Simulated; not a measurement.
# Second-order optical response of BN (Qingsongite)

How strongly does BN (Qingsongite) double the frequency of light?

Method: DFT, PBE, plane-wave PAW, default files, scalar-relativistic, independent-particle optical response without local fields.

## 1. The starting structure

It takes space group F-43m (No. 216, cubic). Conventional cell: a = 3.615 Å, b = 3.615 Å, c = 3.615 Å, α = 90.00°, β = 90.00°, γ = 90.00°. Nearest to N lie 4 B at 1.57 Å. Nearest to B lie 4 N at 1.57 Å. Farther neighbours and most contacts between anions are not listed.

## 2. Ground state and bands

The self-consistent density comes first; it also tells whether there is a gap, which decides the occupations and the need for a Drude term.

This step: DFT, PBE, plane-wave PAW, default files, scalar-relativistic, ground state.

The input, input.yaml:

```yaml
crystal:
  lattice:
    - [0.0, 1.8075, 1.8075]
    - [1.8075, 0.0, 1.8075]
    - [1.8075, 1.8075, 0.0]
  atoms:
    - { symbol: "N", position: [0.75, 0.75, 0.75] }
    - { symbol: B, position: [0.0, 0.0, 0.0] }
kpoints:
  mp_grid: { grid: [11, 11, 11] }
  band_path:
    path:
      - [[0.0, 0.0, 0.0], [0.5, 0.0, 0.5], [0.5, 0.25, 0.75], [0.375, 0.375, 0.75], [0.0, 0.0, 0.0], [0.5, 0.5, 0.5], [0.625, 0.25, 0.625], [0.5, 0.25, 0.75], [0.5, 0.5, 0.5], [0.375, 0.375, 0.75]]
      - [[0.625, 0.25, 0.625], [0.5, 0.0, 0.5]]
    npoints: 6
scf:
  occupations: { method: fermi_dirac, width: 0.05 }
  n_extra_bands: 6
hamiltonian:
  xc: pbe
  pseudopotentials: { kind: paw }
output:
  forces: true
  stress: true
  populations: true
  write_bands: true
  write_density: true
  write_potential: true
  elf: true
  volumetric_format: npy
```

On the command line:

```console
> dft run input.yaml --threads 4 --pin off --max-ram 8192MiB --backend cpu --events-out ev --progress --plain --runs-dir out
```

Numbers of over 12 decimals in the logs are rounded to 6 here.

Log:

```text
[...]
Crystal: 2 atoms, lattice volume = 11.810 Å³
Basis set: ecut = 420 eV, 259 PW (Γ), exchange–correlation on 36×36×36 points (8 copies of the dense FFT grid, shifted against one another)
Bands: 10, of which v1, the nominal top of the filled ones, is band 4 counted from 1 (3 counted from 0)
[...]
Space group: F-43m (ITA 216), of the structure as read, at distance tolerance 2.3e-5 Å
k-points: 56 of 1331 (time reversal used)
[...]
preconditioner: auto → none  [insulator: Δε(μ)=4.578 eV  Ē_g=23.574 eV  σ=0.050 eV  W_gap=1.00  n_scr=0 (ndim 8)  ℏωp=30.6 eV  f_vac=0.000  D(μ)=0.00/eV (n_scr^D=0)  ε∞_Penn≈2.7]
[...]
SCF 1 converged in 6 iterations: F = -542.274914 eV  dr2 = 2.98e-11
[...]
SCF converged after 6 iterations
Free energy (F): -542.274914 eV
[...]
Fermi energy:    13.452978 eV
[...]
```

Elapsed: 0.21 s, on 4 threads of AMD EPYC 9R45, shared host; peak memory 0.33 GiB; 0.56 s of CPU time.

Numbers from this step:

```
free energy                  : -542.2749 eV
Fermi energy                 : 13.45 eV
gap by band count            : 4.575 eV
electrons                    : 8
symmetry operations          : 24
pressure                     : 3.028 GPa
gap on the k-mesh            : 4.575 eV
volume                       : 11.81 Å³
gap on the path              : 4.472 eV
least direct gap on the path : 8.831 eV
```

There is a gap, 4.47 eV on the path. The cell is left with a pressure of 3.0 GPa, as it stands unrelaxed at this level.

## 3. Spectrum

The spectrum is a sum over vertical transitions between filled and empty bands at the fixed density, so many empty bands are needed.

This step: DFT, PBE, plane-wave PAW, default files, scalar-relativistic, independent-particle optical response without local fields.

input.yaml, the sections that differ from step 2:

```yaml
kpoints:
  mp_grid: { grid: [11, 11, 11] }
scf:
  occupations: { method: fixed }
output:
  optics:
    e_range: [0, 22]
    de: 0.05
    sigma: 0.2
    nscf_kmesh: { grid: [16, 16, 16] }
    bands: { spectra_wanted_up_to: 22 }
# crystal, hamiltonian: as in step 2
```

Log:

```text
[...]
Crystal: 2 atoms, lattice volume = 11.810 Å³
Basis set: ecut = 420 eV, 259 PW (Γ)
Bands: 8, of which v1, the nominal top of the filled ones, is band 4 counted from 1 (3 counted from 0)
Symmetry: 24 space group operations
[...]
k-points: 56 of 1331 (time reversal used)
[...]
SCF iter   1: F=—  HF=-542.274718 eV  |F-HF|=—  |Δ(HF+E_count)|=         —  Δρ=1.55e-3  dr2=1.42e-4  ethr=1.77e-3  ⟨swp⟩=3.8  Hψ=2553  notcnv=0  defer=89
[...]
SCF iter   7: F=-542.274911 eV  HF=-542.274911 eV  |F-HF|=4.55e-13  |Δ(HF+E_count)|=  9.09e-13  Δρ=2.17e-7  dr2=1.98e-12  ethr=1.00e-12  ⟨swp⟩=2.9  Hψ=1493  notcnv=0
SCF 1 converged in 7 iterations: F = -542.274911 eV  dr2 = 1.98e-12
[...]
NSCF: frozen V_eff on 145 k-points
output.optics: what the bands over the 13 summed would add to eps1, eps2 and the energy-loss function is held between a lower and an upper bound (5 Lanczos steps). eps1, eps2 and their loss function (loss_summed_bands) are given on every row as the summed bands alone make them. Along an axis, on a row where the two bounds hold the loss function to about 1 % of the greater of itself and 0.5 % of |1/eps|, its cell (loss_completed) is given, with the completed eps1 and eps2 that it is formed of (a cell that is left empty reads nan in the table and null in the record). The two bounds hold it so along every axis on all 441 rows up to 22.000 eV. [rest of the remark cut]
SCF converged after 7 iterations
Free energy (F): -542.274911 eV
[...]
Internal energy: -542.274911 eV  (E = F + TS)
E sigma→0 (E₀):  -542.274911 eV
Fermi energy:    11.179540 eV
[...]
--- Band table (eV; the first three rows and the last of 56) ---
[...]
```

It took 1.1 s on 4 threads; peak memory 0.48 GiB; 3.5 s of CPU time.

The column dr2 measures how far the density is from self-consistency, as an energy; F and HF (Harris–Foulkes) agree once it is small.

Read-outs, printed or worked out from the files:

```
electronic dielectric constant ε∞, mean over x, y and z (by symmetry where fewer were run) : 4.707
absorption onset, first axis (α over 10⁴ cm⁻¹, or the direct gap if that lies higher)      : 8.831 eV
main peak of Im epsilon, first axis                                                        : 12.03 eV
least direct gap on the mesh                                                               : 8.831 eV
bands summed                                                                               : 13
spectra valid up to                                                                        : 27.72 eV
program's estimate of the k-sum error in Im epsilon                                        : 0.12 %
electrons in the f-sum                                                                     : 6.583
```

Table of Im ε, any direction by photon energy; read off at these points:

```
photon energy (eV)  Im ε, any direction
                 8                    0
                 9                 1.66
                10                 8.00
                11                 10.2
                12                 17.7
                13                 8.62
                14                 5.62
                15                 5.76
                16                 3.87
                17                 2.71
                18                 1.94
                19                 1.39
                20                 1.03
                21                 1.17
                22                 1.10
```

The Im ε, any direction has its highest peak at 12.1 eV. 

## 4. Second-order susceptibility

The static χ(2) follows from first-order wave functions by the 2n+1 theorem, local fields included.

This step: DFT, PBE, plane-wave PAW, default files, scalar-relativistic, static second-order response by perturbation theory.

input.yaml, the sections that differ from step 3:

```yaml
dielectric:
  raman: true
# crystal, kpoints, scf, hamiltonian: as in step 3
# output: removed
```

Log:

```text
[...]
Crystal: 2 atoms, lattice volume = 11.810 Å³
Basis set: ecut = 420 eV, 259 PW (Γ), exchange–correlation on 36×36×36 points (8 copies of the dense FFT grid, shifted against one another)
Bands: 8, of which v1, the nominal top of the filled ones, is band 4 counted from 1 (3 counted from 0)
[...]
k-points: 216 of 1331 (irreducible under 4 space group operations, time reversal used)
[...]
SCF 1 converged in 6 iterations: F = -542.274914 eV  dr2 = 2.06e-11
[...]
DFPT response loops at Γ: preconditioner auto → none (the input reference at scf.mixing.eps_inf says where Resta's filter doesn't serve); β = 0.50; Broyden in place of MSR1
[...]
Bands: 5, of which v1, the nominal top of the filled ones, is band 4 counted from 1 (3 counted from 0)
k-points: 182
[...]
SCF 1 converged in 5 iterations: F = -542.279678 eV  dr2 = 3.49e-11
[...]
SCF converged after 6 iterations
Free energy (F): -542.274914 eV
[...]
Fermi energy:    11.179542 eV
[...]
ε∞ (high-frequency dielectric tensor):
[...]
```

The job ended after 8.3 s (4 threads; peak memory 0.75 GiB; 31 s of CPU time).

Numbers from this step:

* largest chi(2) component at low energy: 5.451 pm/V

Static second-order susceptibility; symmetry ties some of these components together. Chi2, by row:

```
component  χ(2) (pm/V)  d (pm/V)
      xyz        -5.45     -2.73
```

## 5. Summary of results

| Quantity | Value |
| --- | --- |
| gap on the path | 4.47 eV |
| least direct gap on the path | 8.83 eV |
| electronic dielectric constant ε∞, mean over x, y and z (by symmetry where fewer were run) (independent particles) | 4.71 |
| absorption onset, first axis (α over 10⁴ cm⁻¹, or the direct gap if that lies higher) | 8.83 eV |
| main peak of Im epsilon, first axis | 12.0 eV |
| largest chi(2) component at low energy (second-order susceptibility) | 5.45 pm/V |

In words: The largest component at low energy is 5.45 pm/V. In the base spectrum excitons and phonon-assisted transitions are missing, and so are local fields; PBE gaps are as a rule too small, which pulls the onset down and ε∞ up. In the base run ε includes the program's bounded estimate of what the bands above those summed add.

[Logs are printed without paths, hosts, clocks, repeated set-up lines and the standing remarks that a program may print on its own settings, such as how far it seeks lower states.]

[Hosts, paths, dates, database ids (printed as entryN), source tags and the programs' standing remarks are cut or masked in the printed files.]
